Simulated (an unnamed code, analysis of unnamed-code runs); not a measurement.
# Core levels around Al_i in AlAs (F-43m)

Aim: core-level binding energies of the atoms next to Al_i in AlAs (F-43m), against far atoms. Model: a cell of 54 host atoms with 1 Al put in, relaxed beforehand.

Calculated with the unnamed code; plane-wave PAW DFT, PBE; single point of a charged defect supercell with a full core hole on one atom; PAW set soft_1.

## (1) The starting structure

The cell holds 55 atoms: 28 Al and 27 As. Its edges and angles: a = 12.150 Å, b = 12.150 Å, c = 12.150 Å, α = 60.0°, β = 60.0°, γ = 60.0°. It derives from AlAs (space group F-43m). Nearest the centre at fractional (0.208, 0.208, 0.708): Al55 at 1.21 Å, As12 at 2.36 Å, As24 at 2.37 Å, As6 at 2.37 Å, Al29 at 2.50 Å, Al11 at 2.50 Å, Al23 at 2.51 Å, As28 at 3.68 Å. The cell carries charge +1.

The cell's shortest repeat is 12.2 Å.

## (2) A core hole on one atom

The cell is charged (+1), so each hole is a run of its own, at one more unit of charge.

The input, core.qp1.As_a/input.yaml:

```yaml
crystal:
  lattice:
    - [0.0, 8.59147359, 8.59147359]
    - [8.59147359, 0.0, 8.59147359]
    - [8.59147359, 8.59147359, 0.0]
  atoms:
    - { symbol: Al, position: [-0.0012714125, -0.00190587571, 0.00446043723] }
    - { symbol: As, position: [0.0825704193, 0.0819429887, 0.0861289702] }
    - { symbol: Al, position: [-0.00057003107, -0.00121414219, 0.33558683892] }
    - { symbol: As, position: [0.08258669513, 0.08191717815, 0.41878303449] }
    - { symbol: Al, position: [-0.00122362649, -0.00187776342, 0.66813783669] }
    - { symbol: As, position: [0.08357662983, 0.08293940823, 0.75151735215] }
    - { symbol: Al, position: [-0.00128297379, 0.33129853539, 0.00446615756] }
    - { symbol: As, position: [0.08198735687, 0.41607428021, 0.08577924583] }
    - { symbol: Al, position: [-0.00132112828, 0.33128925829, 0.33514059176] }
    - { symbol: As, position: [0.08337101762, 0.41455261112, 0.42011409132] }
    - { symbol: Al, position: [-0.01562536648, 0.33706762527, 0.67406853534] }
    - { symbol: As, position: [0.08355756811, 0.41455529404, 0.75152239219] }
    - { symbol: Al, position: [-0.00149467947, 0.66569748187, 0.00268108341] }
    - { symbol: As, position: [0.08198992589, 0.74873337642, 0.08578471534] }
    - { symbol: Al, position: [-0.00132564883, 0.66748003228, 0.33514591903] }
    - { symbol: As, position: [0.08258340439, 0.74930356123, 0.41878373953] }
    - { symbol: Al, position: [-0.00123521198, 0.66755645941, 0.6681393475] }
    - { symbol: As, position: [0.08203855945, 0.74875883392, 0.75302794038] }
    - { symbol: Al, position: [0.33192347829, -0.00190927821, 0.00447416088] }
    - { symbol: As, position: [0.41671580229, 0.08135104847, 0.0857774018] }
    - { symbol: Al, position: [0.33196643803, -0.00197013216, 0.335140358] }
    - { symbol: As, position: [0.41517700878, 0.08275769527, 0.42011909915] }
    - { symbol: Al, position: [0.33770671361, -0.0162168817, 0.67404636439] }
    - { symbol: As, position: [0.41519989687, 0.08292764483, 0.75152607031] }
    - { symbol: Al, position: [0.33126221126, 0.33063173911, 0.00409698409] }
    - { symbol: As, position: [0.41894681355, 0.41833842263, 0.07695624428] }
    - { symbol: Al, position: [0.33737933339, 0.33673790413, 0.32174573414] }
    - { symbol: As, position: [0.41516712959, 0.41453911724, 0.42012922679] }
    - { symbol: Al, position: [0.33768332205, 0.33704601736, 0.6740627878] }
    - { symbol: As, position: [0.41914920931, 0.41850300622, 0.75584323893] }
    - { symbol: Al, position: [0.33126598708, 0.66659469521, 0.004090144] }
    - { symbol: As, position: [0.4167120785, 0.74873419897, 0.085782247] }
    - { symbol: Al, position: [0.33196235786, 0.667450136, 0.33514540538] }
    - { symbol: As, position: [0.41668943152, 0.74868989207, 0.41851721025] }
    - { symbol: Al, position: [0.33130716478, 0.66673004004, 0.66780261229] }
    - { symbol: As, position: [0.41915327953, 0.73907798269, 0.75584062171] }
    - { symbol: Al, position: [0.66633979695, -0.00213037624, 0.00267795369] }
    - { symbol: As, position: [0.74936840071, 0.08136572808, 0.08577743054] }
    - { symbol: Al, position: [0.66809266707, -0.00195953158, 0.33513898582] }
    - { symbol: As, position: [0.74994672223, 0.08193749201, 0.41877016906] }
    - { symbol: Al, position: [0.66821252376, -0.00187436989, 0.6681242948] }
    - { symbol: As, position: [0.74941397677, 0.08138639262, 0.75302262294] }
    - { symbol: Al, position: [0.66720208487, 0.33064205724, 0.00409670609] }
    - { symbol: As, position: [0.74935958342, 0.41607206083, 0.08578380202] }
    - { symbol: Al, position: [0.66808389236, 0.33132069139, 0.33514472195] }
    - { symbol: As, position: [0.74934276658, 0.41603488761, 0.41851012699] }
    - { symbol: Al, position: [0.66737200057, 0.33065708185, 0.66779105743] }
    - { symbol: As, position: [0.73968168196, 0.41852896227, 0.7558397961] }
    - { symbol: Al, position: [0.66633907087, 0.66569572702, 0.00267632338] }
    - { symbol: As_a, position: [0.74936411617, 0.74872617266, 0.08576609915] }
    - { symbol: Al, position: [0.66632039437, 0.66566742119, 0.33492698028] }
    - { symbol: As, position: [0.74933619829, 0.74870139164, 0.41851007687] }
    - { symbol: Al, position: [0.66737912557, 0.66675422053, 0.66778970882] }
    - { symbol: As, position: [0.74940464514, 0.74876840906, 0.75302111102] }
    - { symbol: Al, position: [0.24906951651, 0.24850362534, 0.58649465103] }
total_charge: 2
basis:
  ecutwfc: 420
  xc_grid: 2
hamiltonian:
  xc: pbe
  pseudopotentials: { kind: paw, core_hole: { As_a: "2p" }, paw: { folder: soft_1 } }
kpoints:
  mp_grid: { grid: [1, 1, 1] }
magnetization:
  spin_polarized: true
  initial_magnetization: 0
  spin_locking: { lock_magnetization: hard }
scf:
  occupations: { method: fermi_dirac, width: 0.01 }
  max_iter: 100
output: {}
```

The run is started by

```sh
$ dft run input.yaml --threads 4 --pin off --max-ram 11304MiB --backend cpu --events-out ev --progress --plain --runs-dir out
```

Numbers of over 12 decimals in the logs are rounded to 6 here.

The log of the run:

```text
[... repeated set-up lines and file paths are left out, and long positions are rounded to six places ...]
Warning: at least one further symmetry operation maps every atom of the structure, as the run holds it, onto an atom to within 2.98e-5 (fractional), and is not used: no operation is sought that the atoms, as the run holds them, miss by more than 2.00e-5, [...]
Engine: dft, aarch64-unknown-linux-gnu
Pseudopotentials: kind: paw
Pseudopotential: Al, paw, valence charge 3, recommended cutoff 420 eV (normal), soft_1/Al.paw
Pseudopotential: As, paw, valence charge 15, recommended cutoff 420 eV (normal), soft_1/As.paw
Pseudopotential: As_a, paw, valence charge 16, recommended cutoff 420 eV (normal), soft_1/As.paw, 2p core hole on 1 atom (core spin parallel to the valence's): core energy change +1776.310634 eV an atom, in the total energy; scattering error 0.004 eV; [...]
Several datasets of one element share the cell: As, As_a
Functional definition: PBE
  parameter kappa = 0.804
  parameter beta = 0.066725
  exchange = pbe_x(kappa = kappa, mu = beta*pi^2/3)
  correlation = pbe_c(beta = beta)
Crystal: 55 atoms, lattice volume = 1268.332 Å³
Basis set: ecut = 420 eV, 24933 PW (Γ), exchange–correlation on 180×180×180 points (8 copies of the dense FFT grid, shifted against one another)
Bands: 299, of which v1, the nominal top of the filled ones, is band 244 counted from 1 (243 counted from 0)
Symmetry: 1 space group operations
Space group: P1 (ITA 1), of the structure as read, at distance tolerance 1.1e-4 Å
k-points: 1
Non-local potential: Al, projectors of the file, l = 0: 2, l = 1: 2, l = 2: 1
Non-local potential: As, projectors of the file, l = 0: 2, l = 1: 2, l = 2: 3, l = 3: 1
Non-local potential: As_a, projectors of the file, l = 0: 2, l = 1: 2, l = 2: 3, l = 3: 1
PAW form: soft (Blöchl's): semilocal exchange-correlation on the pseudo side does not see the compensation charge
PAW one-centre angular grid: Al, 110 points (default); XC on 64 Gauss nodes
PAW one-centre angular grid: As, 590 points (default); XC on 64 Gauss nodes
PAW one-centre angular grid: As_a, 590 points (default); XC on its mesh's 2695 points in the sphere
Initial density: superposition of atomic densities (chi_scale 0.1, normalization cell, long waves kept (reshape's long-wave potential 0.05 eV rms))
Initial wavefunctions: pseudopotential atomic-orbital guess
Functional: x = pbe(κ = 0.804, μ = 0.219515), c = pbe(β = 0.066725)
SCF iter   1: F=—  HF=-144871.981836 eV  |F-HF|=—  |Δ(HF+E_count)|=         —  Δρ=2.04e-2 (↑2.04e-2 ↓2.04e-2)  dr2=3.27e1  dr2_m=1.17e-10  M=0.000 μB ∫|m|=0.000 μB  β_m=0.30  ethr=3.10e-3  ⟨swp⟩=6.0  Hψ=2246  notcnv=0  defer=24
preconditioner: auto → Resta (q_TF=auto, 2.327 Å⁻¹)  ε∞=4.5  [insulator: Δε(μ)=1.634 eV  Ē_g=8.272 eV  σ=0.010 eV  W_gap=1.00  n_scr=282 (ndim 8)  ℏωp=15.4 eV  f_vac=0.000  D(μ)=0.00/eV (n_scr^D=0)  ε∞_Penn≈4.5]
spin=Collinear: Resta preconditioning applied to the charge; magnetization (m = ρ↑ − ρ↓) channel mixes plain (no charge-response kernel on spin).
SCF iter   2: F=—  HF=-144867.859576 eV  |F-HF|=—  |Δ(HF+E_count)|=    4.12e0  Δρ=1.52e-2 (↑1.52e-2 ↓1.52e-2)  dr2=1.70e1  dr2_m=1.10e-4  M=0.000 μB ∫|m|=0.024 μB  β_m=0.65  ethr=3.10e-3  ⟨swp⟩=2.0  Hψ=696  notcnv=0  defer=102
SCF iter   3: F=—  HF=-144863.860630 eV  |F-HF|=—  |Δ(HF+E_count)|=    4.00e0  Δρ=2.71e-3 (↑2.70e-3 ↓2.71e-3)  dr2=4.90e-1  dr2_m=1.45e-4  M=0.000 μB ∫|m|=0.027 μB  β_m=0.63  ethr=3.10e-3  ⟨swp⟩=3.0  Hψ=1414  notcnv=0  defer=102
SCF iter   4: F=—  HF=-144863.825227 eV  |F-HF|=—  |Δ(HF+E_count)|=   3.54e-2  Δρ=1.28e-3 (↑1.28e-3 ↓1.28e-3)  dr2=1.03e-1  dr2_m=4.35e-5  M=0.000 μB ∫|m|=0.027 μB  β_m=0.79  ethr=1.00e-4  ⟨swp⟩=4.0  Hψ=996  notcnv=0  defer=102
SCF iter   5: F=—  HF=-144863.903699 eV  |F-HF|=—  |Δ(HF+E_count)|=   7.85e-2  Δρ=3.21e-4 (↑3.21e-4 ↓3.21e-4)  dr2=9.13e-3  dr2_m=4.99e-6  M=0.000 μB ∫|m|=0.026 μB  β_m=0.84  ethr=2.10e-5  ⟨swp⟩=3.0  Hψ=727  notcnv=0  defer=102
SCF iter   6: F=—  HF=-144863.916492 eV  |F-HF|=—  |Δ(HF+E_count)|=   1.28e-2  Δρ=1.21e-4 (↑1.21e-4 ↓1.21e-4)  dr2=1.01e-3  dr2_m=4.67e-7  M=0.000 μB ∫|m|=0.026 μB  β_m=0.92  ethr=1.87e-6  ⟨swp⟩=2.0  Hψ=857  notcnv=0  defer=102
SCF iter   7: F=—  HF=-144863.918654 eV  |F-HF|=—  |Δ(HF+E_count)|=   2.16e-3  Δρ=2.37e-5 (↑2.31e-5 ↓2.37e-5)  dr2=7.48e-5  dr2_m=2.89e-8  M=0.000 μB ∫|m|=0.026 μB  β_m=0.86  ethr=2.07e-7  ⟨swp⟩=2.0  Hψ=992  notcnv=0  defer=102
SCF iter   8: F=—  HF=-144863.918985 eV  |F-HF|=—  |Δ(HF+E_count)|=   3.31e-4  Δρ=8.14e-6 (↑8.14e-6 ↓7.95e-6)  dr2=3.45e-6  dr2_m=3.29e-9  M=0.000 μB ∫|m|=0.026 μB  β_m=0.85  ethr=1.53e-8  ⟨swp⟩=2.0  Hψ=1086  notcnv=0  defer=102
SCF iter   9: F=—  HF=-144863.918989 eV  |F-HF|=—  |Δ(HF+E_count)|=   4.32e-6  Δρ=3.05e-6 (↑3.03e-6 ↓3.05e-6)  dr2=7.54e-7  dr2_m=2.39e-10  M=0.000 μB ∫|m|=0.026 μB  β_m=0.79  ethr=7.07e-10  ⟨swp⟩=2.0  Hψ=984  notcnv=0  defer=102
SCF iter  10: F=—  HF=-144863.918990 eV  |F-HF|=—  |Δ(HF+E_count)|=   7.98e-7  Δρ=1.19e-6 (↑1.19e-6 ↓1.18e-6)  dr2=1.28e-7  dr2_m=3.19e-12  M=0.000 μB ∫|m|=0.026 μB  β_m=0.90  ethr=1.55e-10  ⟨swp⟩=2.0  Hψ=984  notcnv=0  defer=102
SCF iter  11: F=-144863.918990 eV  HF=-144863.918990 eV  |F-HF|=1.28e-8  |Δ(HF+E_count)|=   2.64e-7  Δρ=4.53e-7 (↑4.51e-7 ↓4.53e-7)  dr2=2.04e-8  dr2_m=1.66e-13  M=0.000 μB ∫|m|=0.026 μB  ethr=2.05e-11  ⟨swp⟩=3.0  Hψ=1582  notcnv=0
SCF 1 converged in 11 iterations: F = -144863.918990 eV  dr2 = 2.04e-8
  greatest PAW one-centre occupation: 1.000 electrons in one spin orbital (limit 2), on the As atom at site 49 (counted from 0), in its partial waves of l = 2
SCF converged after 11 iterations
Stability checked in part: among states of this total moment the steps that led to this state did not find it unstable. No probe was made; neither looks for a lower state of another moment (fixed_total_moment; see scf.lower_state_search)
Magnetization: 0.0000 μB (244.0000 up, 244.0000 down)
Absolute magnetization: 0.0442 μB (∫|ρ↑−ρ↓|, with the PAW one-centre terms)
Spin contamination: 0.0002 ħ² per cell (⟨S²⟩ above its minimum at these occupations)
Per-site moments (μB) at R_I (Å): [(1.3464149832943992e-6, 1.020457), (7.504624880247993e-7, 1.020432), (1.325597778263183e-7, 1.020841), [... 52 left out ...]
Free energy (F): -144863.918990 eV
Harris-Foulkes:  -144863.918990 eV  (|F-HF|=1.28e-8)
Internal energy: -144863.918990 eV  (E = F + TS)
E sigma→0 (E₀):  -144863.918990 eV
Fermi energy:    6.847368 (↑ 6.845852, ↓ 6.849557) eV
--- Per-component energies (eV) ---
  E_band       = -7483.017251
  E_kinetic    = 3288.793684
  E_local      = -65265.870389  (includes V_loc(G=0)·N_el)
  E_nonlocal   = -10624.923467
  E_hartree    = 35428.792508
  E_xc         = -2952.609652
  E_vxc        = -2805.270236  (∫ρ·V_xc dr)
  E_paw        = -67307.592637  (= ΣΔE_a)
  E_vpaw       = -2933.337178  (= ΣTr[D̂ρ^β])
  E_aug_tail   = -0.000119  (compensation charges beyond the density's cutoff)
  E_ewald      = -39206.819552
  E_core_change = 1776.310634  (= ΣΔE_core)
  E_smearing   = -0.000000  (= −TS)
  E_closure    = -0.000000  (closes the sum)
  E_deformation_potential = 24.891765  (in the stress; not in F)
  Σ components = -144863.918990   (vs F -144863.918990, Δ=0.00e0)
```

Wall time 23 s (4 threads of Arm Neoverse V2, shared host); peak memory 2.4 GiB; 89 s of CPU time.

Reading the cycles: dr2 is the Hartree energy of the density residual (eV), the measure of convergence; HF is the Harris–Foulkes estimate of the energy, which meets the free energy F at convergence.

## (3) The other atoms

The same input with the label on another atom. Differences of total energies between atoms of one element are shifts of the binding energy; the hole's own image term cancels, but its interaction with the images of the charged defect depends on where it sits, and is left in.

```csv
atom,shell,distance (Å),shift from the farthest atom (eV),time
Al55,2p,1.21,-0.39,22 s
Al29,2p,2.50,+0.06,20 s
Al51,2p,7.93,+0.00,23 s
As12,2p,2.36,+0.17,24 s
As28,2p,3.69,+0.17,23 s
As2,2p,3.75,+0.03,22 s
As50,2p,7.95,+0.00,23 s
```

## (4) Results

```json
{
  "shift of Al 2p on Al55, 1.2 Å from the centre": "-0.39 eV",
  "shift of As 2p on As12, 2.4 Å from the centre": "+0.17 eV",
  "shift of As 2p on As28, 3.7 Å from the centre": "+0.17 eV",
  "shift of Al 2p on Al29, 2.5 Å from the centre": "+0.06 eV"
}
```

What this shows: The largest shift is -0.39 eV, on Al55: the images of the charged defect can move it by tenths of an eV, so its size isn't settled. Total-energy differences hold the final-state screening. The far atom is only some ångströms off, so it stands for the bulk roughly; holes see their images. Keep in mind: sampling at the zone centre alone can move energies of charged and open-shell states by tenths of an eV or more in cells of this size; PBE makes the gap too small and tends to spread out bound carriers.

[Logs are printed without paths, hosts, clocks, repeated set-up lines and the standing remarks that a program may print on its own settings, such as how far it seeks lower states.]

[Hosts, paths, dates, database ids (printed as entryN), source tags and the programs' standing remarks are cut or masked in the printed files.]

[For some hosts the program warned that the k-mesh of the response run may be too coarse for force constants and the static dielectric constant; such warnings are not shown here.]
